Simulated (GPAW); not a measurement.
# PtS2: what the settings do to the optical spectrum

Aim: to see which settings the spectrum of PtS2 depends on, and what each costs.

Calculated with GPAW 26.7.0; DFT, PBE, plane-wave PAW (GPAW data sets), scalar-relativistic, RPA, optical limit.

## (1) The structure

The structure is trigonal, space group P-3m1 (No. 164). Conventional cell: a = 3.543 Å, b = 3.543 Å, c = 5.039 Å, α = 90.00°, β = 90.00°, γ = 120.00°. Pt has 6 S at 2.34 Å nearest. S has 3 Pt at 2.34 Å nearest. Farther neighbours and most contacts between anions are not listed.

Structure file:

```cif
data_structure
_symmetry_space_group_name_H-M 'P 1'
_symmetry_Int_Tables_number 1
_cell_length_a 3.5432
_cell_length_b 3.5432
_cell_length_c 5.0388
_cell_angle_alpha 90.000
_cell_angle_beta 90.000
_cell_angle_gamma 120.000
_cell_volume 54.78
loop_
_atom_site_label
_atom_site_type_symbol
_atom_site_fract_x
_atom_site_fract_y
_atom_site_fract_z
_atom_site_occupancy
Pt1 Pt 0.00000 0.00000 0.00000 1
S2 S 0.66667 0.33333 0.77300 1
S3 S 0.33333 0.66667 0.22700 1
```

## (2) Bands for the response

At the fixed density, many empty bands are solved on the mesh of the response, since the spectrum sums over them.

This step: DFT, PBE, plane-wave PAW (GPAW data sets), scalar-relativistic, bands at fixed density (GPAW 26.7.0).

nscf.py

```python
from ase.dft.bandgap import bandgap
from gpaw import GPAW, FermiDirac

calc = GPAW('gs.gpw').fixed_density(kpts={'size': (15, 15, 9), 'gamma': True}, nbands=61, convergence={'bands': 55},
                                    occupations=FermiDirac(0.001), txt='nscf.txt')
print('gap (eV)', bandgap(calc, output=None)[0])
print('direct gap (eV)', bandgap(calc, direct=True, output=None)[0])
print('top band over the Fermi level (eV)', min(calc.get_eigenvalues(kpt=k)[54] for k in range(len(calc.get_ibz_k_points()))) - calc.get_fermi_level())
calc.write('full.gpw', mode='all')
```

On the command line:

```bash
OMP_NUM_THREADS=1 python nscf.py
```

Numbers of over 12 decimals in the logs are rounded to 6 here.

Output:

```text
Diagonalizing LCAO Hamiltonian
Converting LCAO to pw mode
convergence criteria:
- Maximum integral of absolute [eigenst]ate change: 4e-08 eV^2 / valence electron
maximum number of iterations: 150

SCF iterations
|iter     |      energy | eigst |  dens |
|iter:   1||             | +3.68 |       |
|iter:   2||             | +2.45 |       |
|iter:   3||             | +1.26 |       |
[...]
|iter:  12||             | -7.00 |       |
|iter:  13||             | -7.37 |       |
|iter:  14||             | -7.67c|       |
SCF steps: 14
  __  _  _
 | _ |_)|_||  |
 |__||  | ||/\| - 26.7.0

Versions:
  Python: 3.12.14
  ASE:    3.29.0
  Numpy:  2.5.5
  Scipy:  1.18.1
  Libxc:  7.0.0

Input parameters:
  mode=PW(ecut=500.0),
  convergence={'bands': 55},
  gpts=array([20, 20, 27]),
  kpts=MonkhorstPack(size=(15, 15, 9), gamma=True),
  maxiter=150,
  nbands=61,
  occupations=Occupations(name='fermi-dirac', width=0.001, fixmagmom=False),
  parallel={},
  xc=XC(name='PBE')

--- standard output ---
gap (eV) 0.780116
direct gap (eV) 0.954696
top band over the Fermi level (eV) 37.377261
```

Run time: 5.3 min. Hardware: 1 thread of Arm Neoverse V2, shared host; peak memory 0.51 GiB.

Numbers from this step:

```
gap on the k-mesh      : 0.7801 eV
direct gap on the mesh : 0.9547 eV
```

## (3) Dielectric function, RPA

Transitions between filled and empty bands, summed over the zone, give the optical response, so mesh, band count and broadening shape it.

The induced potential is part of this response.

This step: DFT, PBE, plane-wave PAW (GPAW data sets), scalar-relativistic, RPA, optical limit (GPAW 26.7.0).

df.py

```python
from gpaw.response.df import DielectricFunction

df = DielectricFunction('full.gpw', frequencies={'type': 'nonlinear', 'domega0': 0.03, 'omega2': 8},
                        ecut=50,
                        eta=0.15,
                        nbands=55,
                        txt='df.txt')
for direction in ['x', 'z']:
    df.get_dielectric_function(xc='RPA', direction=direction, filename=f'df_{direction}.csv')
```

On the command line:

```bash
OMP_NUM_THREADS=1 python df.py
```

Output:

```text
Using integrator: PointIntegrator
NonLinearFrequencyDescriptor(from 0.000 to 96.040 eV, 537 points)
Nonperiodic BCs:  [False False False]
Using integrator: PointIntegrator
NonLinearFrequencyDescriptor(from 0.000 to 96.040 eV, 537 points)
Nonperiodic BCs:  [False False False]

Calculating chi0 body with:
    Ground state adapter containing:
    Number of spins: 1
    Number of kpoints: 2025
    Number of irreducible kpoints: 211
    Number of completely occupied states: 14
    Number of partially occupied states: 14

    Linear response parametrization:
    q_c: [0.0, 0.0, 0.0]
[...]
Calculating chi0 optical extensions with:
    Ground state adapter containing:
    Number of spins: 1
    Number of kpoints: 2025
    Number of irreducible kpoints: 211
    Number of completely occupied states: 14
    Number of partially occupied states: 14

    Linear response parametrization:
    Number of frequency points: 537
    Planewave cutoff: 50.0
    Number of bands: 55
    Number of planewaves: 41
    Broadening (eta): 0.15
Integrating chi0 head and wings.

Symmetries of q_c:
    Direct symmetries (Uq -> q): 12
    Indirect symmetries (TUq -> q): 0
In total 12 allowed symmetries.

211 groups of equivalent kpoints. 89.580247% reduction.

Integral kind: spectral function wings
```

Run time: 44 s. Hardware: 1 thread; peak memory 0.29 GiB.

Read-outs, printed or worked out from the files:

- electronic dielectric constant ε∞, mean over x, y and z (by symmetry where fewer were run): 14.22

Sum at mesh points, not converged in k; values under the direct gap are tails of Lorentzian lines. Im ε against photon energy; read off at these points:

| photon energy (eV) | E ∥ x | E ∥ z |
| --- | --- | --- |
| 0.00 | 0 | 0 |
| 0.50 | 0.485 | 0.419 |
| 1.00 | 2.06 | 2.97 |
| 1.50 | 10.0 | 6.88 |
| 1.63 | 13.9 | 7.76 |
| 2.00 | 16.1 | 5.81 |
| 2.50 | 18.3 | 4.93 |
| 3.00 | 15.2 | 5.87 |
| 3.50 | 14.0 | 5.56 |
| 4.00 | 10.0 | 2.69 |
| 4.50 | 6.77 | 1.83 |
| 5.00 | 4.46 | 1.22 |
| 5.50 | 4.23 | 1.50 |
| 6.00 | 4.67 | 3.31 |
| 6.50 | 4.79 | 3.50 |
| 6.87 | 5.81 | 3.67 |
| 7.00 | 6.23 | 3.57 |
| 7.50 | 6.50 | 3.05 |
| 7.85 | 7.20 | 3.12 |
| 8.00 | 7.11 | 2.95 |
| 8.50 | 5.92 | 2.82 |
| 9.00 | 4.12 | 3.14 |
| 9.50 | 2.66 | 3.29 |
| 10.00 | 2.21 | 2.94 |
| 10.50 | 2.35 | 3.26 |
| 11.00 | 2.46 | 3.01 |
| 11.50 | 2.61 | 3.16 |
| 12.00 | 2.90 | 3.53 |
| 12.50 | 3.12 | 3.15 |
| 13.00 | 2.77 | 2.93 |
| 13.50 | 2.30 | 2.55 |

The most distinct maxima of the Im ε (E ∥ x) lie at 2.47 and 7.85 eV, the highest at 2.47 eV. 

## (4) Scissors of 0.4 eV

The gap is opened by hand; the transitions move up and the static response falls.

df.py: that of step 3 with these lines changed.

```diff
@@ -6,2 +6,3 @@
                         nbands=55,
+                        eshift=0.4,
                         txt='df.txt')
```

On the command line:

```bash
OMP_NUM_THREADS=1 python df.py
```

Output:

```text
Using integrator: PointIntegrator
NonLinearFrequencyDescriptor(from 0.000 to 96.040 eV, 537 points)
Nonperiodic BCs:  [False False False]
Using integrator: PointIntegrator
NonLinearFrequencyDescriptor(from 0.000 to 96.040 eV, 537 points)
Nonperiodic BCs:  [False False False]

Calculating chi0 body with:
    Ground state adapter containing:
    Number of spins: 1
    Number of kpoints: 2025
    Number of irreducible kpoints: 211
    Number of completely occupied states: 14
    Number of partially occupied states: 14

    Linear response parametrization:
    q_c: [0.0, 0.0, 0.0]
[...]
Calculating chi0 optical extensions with:
    Ground state adapter containing:
    Number of spins: 1
    Number of kpoints: 2025
    Number of irreducible kpoints: 211
    Number of completely occupied states: 14
    Number of partially occupied states: 14

    Linear response parametrization:
    Number of frequency points: 537
    Planewave cutoff: 50.0
    Number of bands: 55
    Number of planewaves: 41
    Broadening (eta): 0.15
Integrating chi0 head and wings.

Symmetries of q_c:
    Direct symmetries (Uq -> q): 12
    Indirect symmetries (TUq -> q): 0
In total 12 allowed symmetries.

211 groups of equivalent kpoints. 89.580247% reduction.

Integral kind: spectral function wings
```

Wall time 45 s (1 thread); peak memory 0.29 GiB.

Numbers from this step:

* electronic dielectric constant ε∞, mean over x, y and z (by symmetry where fewer were run): 12.57
* main peak of Im epsilon, first axis: 2.859 eV

The runs together, line E ∥ x. Table of Im ε, E ∥ x by photon energy; read off at these points:

| photon energy (eV) | base run | scissors of 0.4 eV |
| --- | --- | --- |
| 0.00 | 0 | 0 |
| 0.50 | 0.485 | 0.259 |
| 1.00 | 2.06 | 0.739 |
| 1.50 | 10.0 | 2.89 |
| 2.00 | 16.1 | 13.2 |
| 2.50 | 18.3 | 16.7 |
| 2.86 | 16.1 | 18.5 |
| 3.00 | 15.2 | 17.8 |
| 3.50 | 14.0 | 15.4 |
| 4.00 | 10.0 | 13.2 |
| 4.50 | 6.77 | 9.36 |
| 5.00 | 4.46 | 6.35 |
| 5.50 | 4.23 | 4.29 |
| 6.00 | 4.67 | 4.36 |
| 6.50 | 4.79 | 4.42 |
| 7.00 | 6.23 | 5.08 |
| 7.50 | 6.50 | 6.62 |
| 7.85 | 7.20 | 6.46 |
| 8.00 | 7.11 | 6.82 |
| 8.50 | 5.92 | 6.93 |
| 9.00 | 4.12 | 5.67 |
| 9.50 | 2.66 | 3.69 |
| 10.00 | 2.21 | 2.45 |
| 10.50 | 2.35 | 2.18 |
| 11.00 | 2.46 | 2.43 |
| 11.50 | 2.61 | 2.51 |
| 12.00 | 2.90 | 2.65 |
| 12.50 | 3.12 | 2.95 |
| 13.00 | 2.77 | 3.15 |
| 13.50 | 2.30 | 2.66 |

ε∞ goes from 14.2 to 12.6, at about the same cost with the bands' step included (this step alone took 45 s, against 44 s).

## (5) Scissors of 0.8 eV

df.py: that of step 4 with these lines changed.

```diff
@@ -6,3 +6,3 @@
                         nbands=55,
-                        eshift=0.4,
+                        eshift=0.8,
                         txt='df.txt')
```

On the command line:

```bash
OMP_NUM_THREADS=1 python df.py
```

Output:

```text
Using integrator: PointIntegrator
NonLinearFrequencyDescriptor(from 0.000 to 96.040 eV, 537 points)
Nonperiodic BCs:  [False False False]
Using integrator: PointIntegrator
NonLinearFrequencyDescriptor(from 0.000 to 96.040 eV, 537 points)
Nonperiodic BCs:  [False False False]

Calculating chi0 body with:
    Ground state adapter containing:
    Number of spins: 1
    Number of kpoints: 2025
    Number of irreducible kpoints: 211
    Number of completely occupied states: 14
    Number of partially occupied states: 14

    Linear response parametrization:
    q_c: [0.0, 0.0, 0.0]
[...]
Calculating chi0 optical extensions with:
    Ground state adapter containing:
    Number of spins: 1
    Number of kpoints: 2025
    Number of irreducible kpoints: 211
    Number of completely occupied states: 14
    Number of partially occupied states: 14

    Linear response parametrization:
    Number of frequency points: 537
    Planewave cutoff: 50.0
    Number of bands: 55
    Number of planewaves: 41
    Broadening (eta): 0.15
Integrating chi0 head and wings.

Symmetries of q_c:
    Direct symmetries (Uq -> q): 12
    Indirect symmetries (TUq -> q): 0
In total 12 allowed symmetries.

211 groups of equivalent kpoints. 89.580247% reduction.

Integral kind: spectral function wings
```

Run time: 45 s. Hardware: 1 thread; peak memory 0.29 GiB.

This step gave:

| Item | Value |
| --- | --- |
| electronic dielectric constant ε∞, mean over x, y and z (by symmetry where fewer were run) | 11.35 |
| main peak of Im epsilon, first axis | 3.259 eV |

The runs together, line E ∥ x. The Im ε, E ∥ x by photon energy; read off at these points:

| photon energy (eV) | base run | scissors of 0.8 eV |
| --- | --- | --- |
| 0.00 | 0 | 0 |
| 0.50 | 0.485 | 0.161 |
| 1.00 | 2.06 | 0.397 |
| 1.50 | 10.0 | 0.980 |
| 2.00 | 16.1 | 4.07 |
| 2.50 | 18.3 | 15.2 |
| 3.00 | 15.2 | 17.8 |
| 3.26 | 15.2 | 18.6 |
| 3.50 | 14.0 | 17.3 |
| 4.00 | 10.0 | 15.5 |
| 4.50 | 6.77 | 12.5 |
| 5.00 | 4.46 | 8.71 |
| 5.50 | 4.23 | 5.82 |
| 6.00 | 4.67 | 4.21 |
| 6.50 | 4.79 | 4.49 |
| 7.00 | 6.23 | 4.39 |
| 7.50 | 6.50 | 5.36 |
| 7.85 | 7.20 | 6.49 |
| 8.00 | 7.11 | 6.62 |
| 8.50 | 5.92 | 7.13 |
| 9.00 | 4.12 | 6.66 |
| 9.50 | 2.66 | 5.35 |
| 10.00 | 2.21 | 3.33 |
| 10.50 | 2.35 | 2.33 |
| 11.00 | 2.46 | 2.19 |
| 11.50 | 2.61 | 2.45 |
| 12.00 | 2.90 | 2.53 |
| 12.50 | 3.12 | 2.74 |
| 13.00 | 2.77 | 3.00 |
| 13.50 | 2.30 | 3.10 |

ε∞ goes from 14.2 to 11.4, at about the same cost with the bands' step included (this step alone took 45 s, against 44 s).

## (6) Scissors of 1.2 eV

df.py: that of step 5 with these lines changed.

```diff
@@ -6,3 +6,3 @@
                         nbands=55,
-                        eshift=0.8,
+                        eshift=1.2,
                         txt='df.txt')
```

On the command line:

```bash
OMP_NUM_THREADS=1 python df.py
```

Output:

```text
Using integrator: PointIntegrator
NonLinearFrequencyDescriptor(from 0.000 to 96.040 eV, 537 points)
Nonperiodic BCs:  [False False False]
Using integrator: PointIntegrator
NonLinearFrequencyDescriptor(from 0.000 to 96.040 eV, 537 points)
Nonperiodic BCs:  [False False False]

Calculating chi0 body with:
    Ground state adapter containing:
    Number of spins: 1
    Number of kpoints: 2025
    Number of irreducible kpoints: 211
    Number of completely occupied states: 14
    Number of partially occupied states: 14

    Linear response parametrization:
    q_c: [0.0, 0.0, 0.0]
[...]
Calculating chi0 optical extensions with:
    Ground state adapter containing:
    Number of spins: 1
    Number of kpoints: 2025
    Number of irreducible kpoints: 211
    Number of completely occupied states: 14
    Number of partially occupied states: 14

    Linear response parametrization:
    Number of frequency points: 537
    Planewave cutoff: 50.0
    Number of bands: 55
    Number of planewaves: 41
    Broadening (eta): 0.15
Integrating chi0 head and wings.

Symmetries of q_c:
    Direct symmetries (Uq -> q): 12
    Indirect symmetries (TUq -> q): 0
In total 12 allowed symmetries.

211 groups of equivalent kpoints. 89.580247% reduction.

Integral kind: spectral function wings
```

Wall time 44 s (1 thread); peak memory 0.29 GiB.

Numbers from this step:

| Item | Value |
| --- | --- |
| electronic dielectric constant ε∞, mean over x, y and z (by symmetry where fewer were run) | 10.41 |
| main peak of Im epsilon, first axis | 3.656 eV |

The runs together, line E ∥ x. The Im ε, E ∥ x by photon energy; read off at these points:

| photon energy (eV) | base run | scissors of 1.2 eV |
| --- | --- | --- |
| 0.00 | 0 | 0 |
| 0.50 | 0.485 | 0.109 |
| 1.00 | 2.06 | 0.251 |
| 1.50 | 10.0 | 0.506 |
| 2.00 | 16.1 | 1.28 |
| 2.50 | 18.3 | 5.54 |
| 3.00 | 15.2 | 16.1 |
| 3.50 | 14.0 | 18.4 |
| 3.64 | 12.8 | 18.6 |
| 4.00 | 10.0 | 16.8 |
| 4.50 | 6.77 | 15.2 |
| 5.00 | 4.46 | 11.8 |
| 5.50 | 4.23 | 8.01 |
| 6.00 | 4.67 | 5.31 |
| 6.50 | 4.79 | 4.14 |
| 7.00 | 6.23 | 4.69 |
| 7.50 | 6.50 | 4.53 |
| 7.85 | 7.20 | 5.25 |
| 8.00 | 7.11 | 5.67 |
| 8.50 | 5.92 | 6.51 |
| 9.00 | 4.12 | 7.23 |
| 9.50 | 2.66 | 6.43 |
| 10.00 | 2.21 | 4.98 |
| 10.50 | 2.35 | 3.07 |
| 11.00 | 2.46 | 2.29 |
| 11.50 | 2.61 | 2.25 |
| 12.00 | 2.90 | 2.43 |
| 12.50 | 3.12 | 2.54 |
| 13.00 | 2.77 | 2.83 |
| 13.50 | 2.30 | 3.02 |

ε∞ goes from 14.2 to 10.4, at about the same cost with the bands' step included (this step alone took 44 s, against 44 s).

The most distinct maxima of the Im ε, E ∥ x (base run) lie at 2.47 and 7.85 eV, the highest at 2.47 eV. 

[end of part 1 of 2]

[Machine, clock and banner lines and Python warnings are left out of the logs.]

[Logs are printed without paths, hosts, clocks, repeated set-up lines and the standing remarks that a program may print on its own settings, such as how far it seeks lower states.]

[Hosts, paths, dates, database ids (printed as entryN), source tags and the programs' standing remarks are cut or masked in the printed files.]
